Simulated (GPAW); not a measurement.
**Near-edge structure at the Cu K edge of CrCuO2 (R-3m)**

Aim: the dependence of the Cu K near-edge features of CrCuO2 (R-3m) on volume.

Calculated with GPAW 26.7.0; X-ray absorption from dipole matrix elements to empty bands, plane-wave PAW LDA+U.

Most raw output is cut from this account.

## Step 1: Starting point

The structure is trigonal, space group R-3m (No. 166). Conventional cell: a = 2.973 Å, b = 2.973 Å, c = 17.100 Å, α = 90.00°, β = 90.00°, γ = 120.00°. Nearest to Cu lie 2 O at 1.85 Å. Nearest to Cr lie 6 O at 1.99 Å. Nearest to O lie 1 Cu at 1.85 Å and 3 Cr at 1.99 Å. Farther neighbours and most contacts between anions are not listed.

## Step 2: The field without a hole

The ground state comes first: it tells whether the system has a gap, which decides how the excited electron is treated.

Contents of scf.py:

```python
import numpy as np
from ase import Atoms
from ase.parallel import parprint, paropen
from gpaw import GPAW, PW, FermiDirac, Mixer, MixerDif, setup_paths
from gpaw.test import gen
setup_paths.insert(0, '.')
gen('Cu', name='nch1s', xcname='LDA', corehole=(1, 0, 0), write_xml=True)
from gpaw.mpi import world
world.barrier()

atoms = Atoms('CuCrO2',
    cell=[[1.4867, 0.85834665, 5.7],
     [-1.4867, 0.85834665, 5.7],
     [0, -1.71669329, 5.7]],
    scaled_positions=[[0, 0, 0],
     [0.5, 0.5, 0.5],
     [0.89208, 0.89208, 0.89208],
     [0.10792, 0.10792, 0.10792]],
    magmoms=[1.0, -3.0, 0.0, 0.0],
    pbc=True)
atoms.calc = calc = GPAW(legacy_gpaw=True, mode=PW(500), xc='LDA', setups={'Cr': ':d,3.7', 'Cu': ':d,5', 0: 'nch1s:d,5'},
    kpts={'size': (10, 10, 10), 'gamma': True}, occupations=FermiDirac(0.05),
    charge=0, mixer=MixerDif(0.05, 8, 50), maxiter=150,
    convergence={'density': 0.0001}, txt='scf.txt')
energy = atoms.get_potential_energy() + calc.get_reference_energy()
ef = calc.get_fermi_level()
out = dict(energy=energy, fermi=ef, forces=atoms.get_forces().tolist(), magmoms=atoms.get_magnetic_moments().tolist())
parprint(f'all-electron energy {energy:.4f} eV, Fermi level {ef:.4f} eV')
ev = np.array([[calc.get_eigenvalues(k, s) for k in range(len(calc.get_ibz_k_points()))] for s in range(calc.get_number_of_spins())])
out['homo'], out['lumo'], out['counts'] = ev[ev < ef].max(), ev[ev > ef].min(), sorted(set((ev < ef).sum((0, 2)).tolist()))
out['filled'] = (ev[:, 0] < ef).sum(1).tolist()
import json
with paropen('out.json', 'w') as f:
    json.dump(out, f)
```

The run is started by

```bash
$ OMP_NUM_THREADS=1 mpirun -n 2 gpaw python scf.py
```

It took 7.7 min on 2 MPI ranks of Arm Neoverse V1, shared host; peak memory 0.63 GiB; 15 min of CPU time.

The mesh shows a gap of 2.08 eV, so the hole is first treated in a charged cell, without the excited electron.

Site moments (μB): -0.01, -2.87, 0.03, 0.03.

## Step 3: Reference energy of the supercell

The photon energy needs a difference of total energies, so the cell and mesh of the coming hole run are first run without a hole.

Edit scf.py of step 2 so:

```diff
@@ -10,14 +10,26 @@
 
-atoms = Atoms('CuCrO2',
-    cell=[[1.4867, 0.85834665, 5.7],
-     [-1.4867, 0.85834665, 5.7],
-     [0, -1.71669329, 5.7]],
+atoms = Atoms('Cu4Cr4O8',
+    cell=[[-2.9734, 5.15007987, 0],
+     [-2.9734, -5.15007987, 0],
+     [0, 3.43338658, 5.7]],
     scaled_positions=[[0, 0, 0],
+     [0, 0.5, 0],
+     [0.5, 0.5, 0],
+     [0.5, 0, 0],
      [0.5, 0.5, 0.5],
-     [0.89208, 0.89208, 0.89208],
-     [0.10792, 0.10792, 0.10792]],
-    magmoms=[1.0, -3.0, 0.0, 0.0],
+     [0.5, 0, 0.5],
+     [0, 0, 0.5],
+     [0, 0.5, 0.5],
+     [0.10792, 0.89208, 0.67624],
+     [0.10792, 0.39208, 0.67624],
+     [0.60792, 0.39208, 0.67624],
+     [0.60792, 0.89208, 0.67624],
+     [0.89208, 0.10792, 0.32376],
+     [0.89208, 0.60792, 0.32376],
+     [0.39208, 0.60792, 0.32376],
+     [0.39208, 0.10792, 0.32376]],
+    magmoms=[1.0, 1.0, 1.0, 1.0, -3.0, -3.0, -3.0, -3.0, 0.0, 0.0, 0.0, 0.0, 0.0, 0.0, 0.0, 0.0],
     pbc=True)
 atoms.calc = calc = GPAW(legacy_gpaw=True, mode=PW(500), xc='LDA', setups={'Cr': ':d,3.7', 'Cu': ':d,5', 0: 'nch1s:d,5'},
-    kpts={'size': (10, 10, 10), 'gamma': True}, occupations=FermiDirac(0.05),
+    kpts={'size': (3, 3, 3), 'gamma': True}, occupations=FermiDirac(0.02),
     charge=0, mixer=MixerDif(0.05, 8, 50), maxiter=150,
```

Elapsed: 3.7 min, on 2 MPI ranks; peak memory 0.54 GiB; 7.5 min of CPU time.

Reference energy: -310255.658 eV with the cores included.

## Step 4: Spectrum with FCH, Cu atom 1

The holes are 5.9 Å apart. In GPAW the data set carries the hole's charge, so charge=0 means a charged cell and charge=-1 a neutral one. The excited electron is left out and a uniform background balances the charge. After the field has converged, empty bands are computed with the density fixed and the dipole matrix elements are summed.

The absorber has 2 O at 1.85 Å (linear, site symmetry -3m).

Contents of xas.py:

```python
import numpy as np
from ase import Atoms
from ase.parallel import parprint, paropen
from gpaw import GPAW, PW, FermiDirac, Mixer, MixerDif, setup_paths
from gpaw.test import gen
setup_paths.insert(0, '.')
gen('Cu', name='fch1s', xcname='LDA', corehole=(1, 0, 1), write_xml=True)
from gpaw.mpi import world
world.barrier()

atoms = Atoms('Cu4Cr4O8',
    cell=[[-2.9734, 5.15007987, 0],
     [-2.9734, -5.15007987, 0],
     [0, 3.43338658, 5.7]],
    scaled_positions=[[0, 0, 0],
     [0, 0.5, 0],
     [0.5, 0.5, 0],
     [0.5, 0, 0],
     [0.5, 0.5, 0.5],
     [0.5, 0, 0.5],
     [0, 0, 0.5],
     [0, 0.5, 0.5],
     [0.10792, 0.89208, 0.67624],
     [0.10792, 0.39208, 0.67624],
     [0.60792, 0.39208, 0.67624],
     [0.60792, 0.89208, 0.67624],
     [0.89208, 0.10792, 0.32376],
     [0.89208, 0.60792, 0.32376],
     [0.39208, 0.60792, 0.32376],
     [0.39208, 0.10792, 0.32376]],
    magmoms=[1.0, 1.0, 1.0, 1.0, -3.0, -3.0, -3.0, -3.0, 0.0, 0.0, 0.0, 0.0, 0.0, 0.0, 0.0, 0.0],
    pbc=True)
atoms.calc = calc = GPAW(legacy_gpaw=True, mode=PW(500), xc='LDA', setups={'Cr': ':d,3.7', 'Cu': ':d,5', 0: 'fch1s:d,5'},
    kpts={'size': (3, 3, 3), 'gamma': True}, occupations=FermiDirac(0.02),
    charge=0, mixer=MixerDif(0.05, 8, 50), maxiter=150,
    convergence={'density': 0.0001}, txt='scf.txt')
energy = atoms.get_potential_energy() + calc.get_reference_energy()
ef = calc.get_fermi_level()
out = dict(energy=energy, fermi=ef, forces=atoms.get_forces().tolist(), magmoms=atoms.get_magnetic_moments().tolist())
parprint(f'all-electron energy {energy:.4f} eV, Fermi level {ef:.4f} eV')
ev = np.array([[calc.get_eigenvalues(k, s) for k in range(len(calc.get_ibz_k_points()))] for s in range(calc.get_number_of_spins())])
out['homo'], out['lumo'], out['counts'] = ev[ev < ef].max(), ev[ev > ef].min(), sorted(set((ev < ef).sum((0, 2)).tolist()))
out['filled'] = (ev[:, 0] < ef).sum(1).tolist()

from ase.units import Ha
from gpaw.xas import dipole_matrix_elements
nb = int(calc.get_number_of_electrons() / 2) + 127
top, nb = nb, nb + 8 + nb // 12
nscf = calc.fixed_density(kpts={'size': (3, 3, 3), 'gamma': True}, nbands=nb,
    convergence={'bands': top, 'eigenstates': 1e-5}, maxiter=60, txt='nscf.txt')
cell = atoms.cell.array
ops = [cell.T @ U.T @ np.linalg.inv(cell.T) for U in nscf.wfs.kd.symmetry.op_scc]
filled = [52, 64]  # bands filled in the ground state, by spin
E = np.arange(-6, 34, 0.1)
fwhm = np.interp(E, [4, 25], [1.55, 3.5])
Y, X, zero, highest = 0, 0, 1e9, 1e9
for spin in range(nscf.get_number_of_spins()):
    wfs = nscf.wfs
    A = dipole_matrix_elements(wfs.setups[0])
    eps = np.zeros((wfs.kd.nibzkpts, nb))
    d = np.zeros((3, A.shape[1], wfs.kd.nibzkpts, nb), complex)
    for kpt in wfs.kpt_u:
        if kpt.s == spin and 0 in kpt.P_ani:
            eps[kpt.k] = kpt.eps_n * Ha
            d[:, :, kpt.k] = (kpt.weight * wfs.nspins / 2) ** 0.5 * np.inner(A, kpt.P_ani[0])
    world.sum(eps)
    world.sum(d)
    T = np.einsum('amkn,bmkn->abkn', d, d.conj()).real
    T = sum(np.einsum('ai,ijkn,bj->abkn', R, T, R) for R in ops) / len(ops)
    empty = np.ones_like(eps, bool) & (np.arange(nb) >= filled[spin])
    zero, highest = min(zero, eps[empty].min()), min(highest, eps[:, top - 1].min())
    lines = [(eps, T, empty)] if spin == 0 else lines + [(eps, T, empty)]
for eps, T, empty in lines:
    f = np.einsum('aakn->akn', T).reshape(3, -1)
    x = eps.ravel() - zero
    w = np.interp(x, E, fwhm) / 2.35482
    g = np.exp(-0.5 * ((E[:, None] - x) / w) ** 2) / (w * (2 * np.pi) ** 0.5)
    Y = Y + (f * empty.ravel()) @ g.T
    X = X + (f * ~empty.ravel()) @ g.T
out.update(E=E.round(2).tolist(), xas=Y.tolist(), xes=X.tolist(), zero=zero, valid=highest - zero, nk=len(eps), nb=nb)
for i in range(0, len(E), 10):
    parprint(f'{E[i]:7.2f}', *(f'{v:10.3e}' for v in Y[:, i]))
import json
with paropen('out.json', 'w') as f:
    json.dump(out, f)
```

The run is started by

```bash
$ OMP_NUM_THREADS=1 mpirun -n 2 gpaw python xas.py
```

Elapsed: 7.7 min, on 2 MPI ranks; peak memory 0.85 GiB; 15 min of CPU time.

The Cu K spectrum, Cu atom 1, full core hole (charged cell) (energy from the lowest empty level; intensity scaled to a mean of 1 over the first 20 eV; polarised curves are means over the symmetry-equivalent atoms):

| E (eV) | isotropic | ε ⊥ c | ε ∥ c |
| --- | --- | --- | --- |
| -2.0 | 0.00 | 0.00 | 0.00 |
| -1.4 | 0.00 | 0.01 | 0.00 |
| -0.8 | 0.03 | 0.05 | 0.00 |
| -0.2 | 0.17 | 0.26 | 0.01 |
| 0.4 | 0.55 | 0.81 | 0.02 |
| 1.0 | 0.97 | 1.43 | 0.05 |
| 1.6 | 0.99 | 1.44 | 0.08 |
| 2.2 | 0.74 | 1.07 | 0.09 |
| 2.8 | 0.56 | 0.80 | 0.09 |
| 3.4 | 0.48 | 0.67 | 0.10 |
| 4.0 | 0.46 | 0.64 | 0.10 |
| 4.6 | 0.49 | 0.68 | 0.11 |
| 5.2 | 0.55 | 0.75 | 0.14 |
| 5.8 | 0.50 | 0.64 | 0.20 |
| 6.4 | 0.36 | 0.40 | 0.27 |
| 7.0 | 0.37 | 0.38 | 0.34 |
| 7.6 | 0.62 | 0.74 | 0.40 |
| 8.2 | 1.01 | 1.30 | 0.42 |
| 8.8 | 1.20 | 1.60 | 0.42 |
| 9.4 | 1.08 | 1.42 | 0.40 |
| 10.0 | 0.94 | 1.22 | 0.37 |
| 10.6 | 1.06 | 1.40 | 0.38 |
| 11.2 | 1.36 | 1.77 | 0.54 |
| 11.8 | 1.54 | 1.90 | 0.81 |
| 12.4 | 1.47 | 1.66 | 1.07 |
| 13.0 | 1.24 | 1.28 | 1.17 |
| 13.6 | 1.07 | 1.03 | 1.16 |
| 14.2 | 1.03 | 0.94 | 1.21 |
| 14.8 | 1.10 | 0.91 | 1.48 |
| 15.4 | 1.25 | 0.88 | 2.00 |
| 16.0 | 1.46 | 0.84 | 2.68 |
| 16.6 | 1.62 | 0.81 | 3.24 |
| 17.2 | 1.67 | 0.78 | 3.44 |
| 17.8 | 1.58 | 0.78 | 3.19 |
| 18.4 | 1.41 | 0.80 | 2.63 |
| 19.0 | 1.23 | 0.85 | 1.99 |
| 19.6 | 1.06 | 0.86 | 1.45 |
| 20.2 | 0.90 | 0.81 | 1.07 |
| 20.8 | 0.76 | 0.72 | 0.84 |
| 21.4 | 0.64 | 0.62 | 0.70 |
| 22.0 | 0.58 | 0.55 | 0.63 |
| 22.6 | 0.56 | 0.53 | 0.62 |
| 23.2 | 0.59 | 0.55 | 0.66 |
| 23.8 | 0.63 | 0.57 | 0.75 |
| 24.4 | 0.67 | 0.59 | 0.84 |
| 25.0 | 0.70 | 0.60 | 0.91 |
| 25.6 | 0.72 | 0.60 | 0.94 |
| 26.2 | 0.71 | 0.60 | 0.93 |
| 26.8 | 0.68 | 0.58 | 0.89 |
| 27.4 | 0.65 | 0.57 | 0.82 |
| 28.0 | 0.62 | 0.56 | 0.75 |
| 28.6 | 0.61 | 0.57 | 0.71 |
| 29.2 | 0.63 | 0.59 | 0.70 |
| 29.8 | 0.66 | 0.63 | 0.73 |
| 30.4 | 0.73 | 0.70 | 0.78 |
| 31.0 | 0.81 | 0.79 | 0.85 |

Main maxima below 30 eV (height): 1.4 eV (1.04), 5.4 eV (0.55), 8.8 eV (1.20), 12.0 eV (1.54), 17.0 eV (1.67) and 25.6 eV (0.72). A K edge sees empty p states on the absorber.

The hole costs E(hole) − E(ground) = 8954.48 eV, and the lowest empty level of the hole cell on the spectrum's mesh lies at 7.32 eV, which puts the zero at 8961.80 eV. The tabulated edge of the element is 8979 eV. The functional and the charged cell's background leave an error in such absolute values: in the free atom LDA prices this hole 18.3 eV below PBE (computed apart), and PBE is itself good to a few eV.

## Step 5: Reference energy of the supercell

The cell changes for the next run, so it gets a reference energy of its own.

The cell differs from the one that the last finished run ended in (a 5.947 → 5.825 Å, b 5.947 → 5.825 Å, c 6.654 → 6.518 Å).

Edit scf.py of step 3 so:

```diff
@@ -11,5 +11,5 @@
 atoms = Atoms('Cu4Cr4O8',
-    cell=[[-2.9734, 5.15007987, 0],
-     [-2.9734, -5.15007987, 0],
-     [0, 3.43338658, 5.7]],
+    cell=[[-2.91270134, 5.0449467, 0],
+     [-2.91270134, -5.0449467, 0],
+     [0, 3.3632978, 5.58364082]],
     scaled_positions=[[0, 0, 0],
```

The run is started by

```bash
$ OMP_NUM_THREADS=1 mpirun -n 2 gpaw python scf.py
```

The job ended after 4.1 min (2 MPI ranks; peak memory 0.55 GiB; 8.1 min of CPU time).

Reference energy: -310255.465 eV with the cores included.

## Step 6: Spectrum with FCH, Cu atom 1

Shorter bonds are expected to push antibonding states and scattering resonances up, and longer ones down; the cell is scaled to test that.

Changed against the first core-hole run: volume scale from 1 to 0.94.

Edit xas.py of step 4 so:

```diff
@@ -11,5 +11,5 @@
 atoms = Atoms('Cu4Cr4O8',
-    cell=[[-2.9734, 5.15007987, 0],
-     [-2.9734, -5.15007987, 0],
-     [0, 3.43338658, 5.7]],
+    cell=[[-2.91270134, 5.0449467, 0],
+     [-2.91270134, -5.0449467, 0],
+     [0, 3.3632978, 5.58364082]],
     scaled_positions=[[0, 0, 0],
@@ -46,3 +46,3 @@
 from gpaw.xas import dipole_matrix_elements
-nb = int(calc.get_number_of_electrons() / 2) + 127
+nb = int(calc.get_number_of_electrons() / 2) + 121
 top, nb = nb, nb + 8 + nb // 12
```

The run is started by

```bash
$ OMP_NUM_THREADS=1 mpirun -n 2 gpaw python xas.py
```

The job ended after 7.6 min (2 MPI ranks; peak memory 0.84 GiB; 15 min of CPU time).

| E (eV) | first run | this run |
| --- | --- | --- |
| -2.0 | 0.00 | 0.00 |
| -1.0 | 0.02 | 0.03 |
| 0.0 | 0.27 | 0.37 |
| 1.0 | 0.97 | 1.08 |
| 2.0 | 0.83 | 0.77 |
| 3.0 | 0.52 | 0.53 |
| 4.0 | 0.46 | 0.44 |
| 5.0 | 0.53 | 0.49 |
| 6.0 | 0.45 | 0.48 |
| 7.0 | 0.37 | 0.32 |
| 8.0 | 0.88 | 0.70 |
| 9.0 | 1.19 | 1.17 |
| 10.0 | 0.94 | 0.97 |
| 11.0 | 1.26 | 1.13 |
| 12.0 | 1.54 | 1.53 |
| 13.0 | 1.24 | 1.35 |
| 14.0 | 1.03 | 1.04 |
| 15.0 | 1.14 | 1.03 |
| 16.0 | 1.46 | 1.26 |
| 17.0 | 1.67 | 1.62 |
| 18.0 | 1.53 | 1.72 |
| 19.0 | 1.23 | 1.49 |
| 20.0 | 0.95 | 1.17 |
| 21.0 | 0.71 | 0.90 |
| 22.0 | 0.58 | 0.69 |
| 23.0 | 0.57 | 0.59 |
| 24.0 | 0.64 | 0.61 |
| 25.0 | 0.70 | 0.68 |
| 26.0 | 0.71 | 0.72 |
| 27.0 | 0.67 | 0.71 |
| 28.0 | 0.62 | 0.66 |
| 29.0 | 0.62 | 0.60 |
| 30.0 | 0.68 | 0.59 |

Against the first run the r.m.s. difference is 11 %. The highest intensity below 24 eV goes from 17.0 eV (1.67) to 17.8 eV (1.74).

The photon energy of the zero moves by +0.26 eV.

## Step 7: Supercell without a hole, the energy reference

The cell differs from the one that the last finished run ended in (a 5.825 → 6.006 Å, b 5.825 → 6.006 Å, c 6.518 → 6.720 Å).

Edit scf.py of step 5 so:

```diff
@@ -11,5 +11,5 @@
 atoms = Atoms('Cu4Cr4O8',
-    cell=[[-2.91270134, 5.0449467, 0],
-     [-2.91270134, -5.0449467, 0],
-     [0, 3.3632978, 5.58364082]],
+    cell=[[-3.00284152, 5.20107408, 0],
+     [-3.00284152, -5.20107408, 0],
+     [0, 3.46738272, 5.75643931]],
     scaled_positions=[[0, 0, 0],
```

The run is started by

```bash
$ OMP_NUM_THREADS=1 mpirun -n 2 gpaw python scf.py
```

It took 3.4 min on 2 MPI ranks; peak memory 0.56 GiB; 6.7 min of CPU time.

Reference energy: -310255.453 eV with the cores included.

## Step 8: Spectrum with FCH, Cu atom 1

Changed against the first core-hole run: volume scale from 1 to 1.03.

Edit xas.py of step 6 so:

```diff
@@ -11,5 +11,5 @@
 atoms = Atoms('Cu4Cr4O8',
-    cell=[[-2.91270134, 5.0449467, 0],
-     [-2.91270134, -5.0449467, 0],
-     [0, 3.3632978, 5.58364082]],
+    cell=[[-3.00284152, 5.20107408, 0],
+     [-3.00284152, -5.20107408, 0],
+     [0, 3.46738272, 5.75643931]],
     scaled_positions=[[0, 0, 0],
@@ -46,3 +46,3 @@
 from gpaw.xas import dipole_matrix_elements
-nb = int(calc.get_number_of_electrons() / 2) + 121
+nb = int(calc.get_number_of_electrons() / 2) + 130
 top, nb = nb, nb + 8 + nb // 12
```

The run is started by

```bash
$ OMP_NUM_THREADS=1 mpirun -n 2 gpaw python xas.py
```

Elapsed: 6.5 min, on 2 MPI ranks; peak memory 0.83 GiB; 13 min of CPU time.

| E (eV) | first run | this run |
| --- | --- | --- |
| -2.0 | 0.00 | 0.00 |
| -1.0 | 0.02 | 0.01 |
| 0.0 | 0.27 | 0.23 |
| 1.0 | 0.97 | 0.91 |
| 2.0 | 0.83 | 0.85 |
| 3.0 | 0.52 | 0.52 |
| 4.0 | 0.46 | 0.48 |
| 5.0 | 0.53 | 0.55 |
| 6.0 | 0.45 | 0.44 |
| 7.0 | 0.37 | 0.41 |
| 8.0 | 0.88 | 0.97 |
| 9.0 | 1.19 | 1.18 |
| 10.0 | 0.94 | 0.94 |
| 11.0 | 1.26 | 1.33 |
| 12.0 | 1.54 | 1.54 |
| 13.0 | 1.24 | 1.20 |
| 14.0 | 1.03 | 1.05 |
| 15.0 | 1.14 | 1.22 |
| 16.0 | 1.46 | 1.53 |
| 17.0 | 1.67 | 1.64 |
| 18.0 | 1.53 | 1.42 |
| 19.0 | 1.23 | 1.12 |
| 20.0 | 0.95 | 0.86 |
| 21.0 | 0.71 | 0.65 |
| 22.0 | 0.58 | 0.55 |
| 23.0 | 0.57 | 0.59 |
| 24.0 | 0.64 | 0.67 |
| 25.0 | 0.70 | 0.71 |
| 26.0 | 0.71 | 0.71 |
| 27.0 | 0.67 | 0.66 |
| 28.0 | 0.62 | 0.63 |
| 29.0 | 0.62 | 0.65 |
| 30.0 | 0.68 | 0.75 |
| 31.0 | 0.81 | 0.89 |

The scaled spectrum changes by 5 % r.m.s. The highest intensity below 24 eV goes from 17.0 eV (1.67) to 16.8 eV (1.65).

The photon energy of the zero moves by -0.12 eV.

## Step 9: Reference energy of the supercell

The cell differs from the one that the last finished run ended in (a 6.006 → 6.120 Å, b 6.006 → 6.120 Å, c 6.720 → 6.848 Å).

Edit scf.py of step 7 so:

```diff
@@ -11,5 +11,5 @@
 atoms = Atoms('Cu4Cr4O8',
-    cell=[[-3.00284152, 5.20107408, 0],
-     [-3.00284152, -5.20107408, 0],
-     [0, 3.46738272, 5.75643931]],
+    cell=[[-3.06005221, 5.3001659, 0],
+     [-3.06005221, -5.3001659, 0],
+     [0, 3.53344393, 5.86611206]],
     scaled_positions=[[0, 0, 0],
```

The run is started by

```bash
$ OMP_NUM_THREADS=1 mpirun -n 2 gpaw python scf.py
```

Run time: 4.2 min. Hardware: 2 MPI ranks; peak memory 0.54 GiB; 8.4 min of CPU time.

Reference energy: -310254.630 eV with the cores included.

(Continued in part 2 of 2.)

[Logs are printed without paths, hosts, clocks, repeated set-up lines and the standing remarks that a program may print on its own settings, such as how far it seeks lower states.]

[Hosts, paths, dates, database ids (printed as entryN), source tags and the programs' standing remarks are cut or masked in the printed files.]

[Lists of maxima count a maximum above −3 eV only where it reaches 4 % of the highest in the window and stands out from its surroundings by 2 % of it (1.5 % where it reaches 55 %); shoulders and weaker maxima are passed over, and of the rest the first, up to two pre-edge ones and the few strongest are named.]
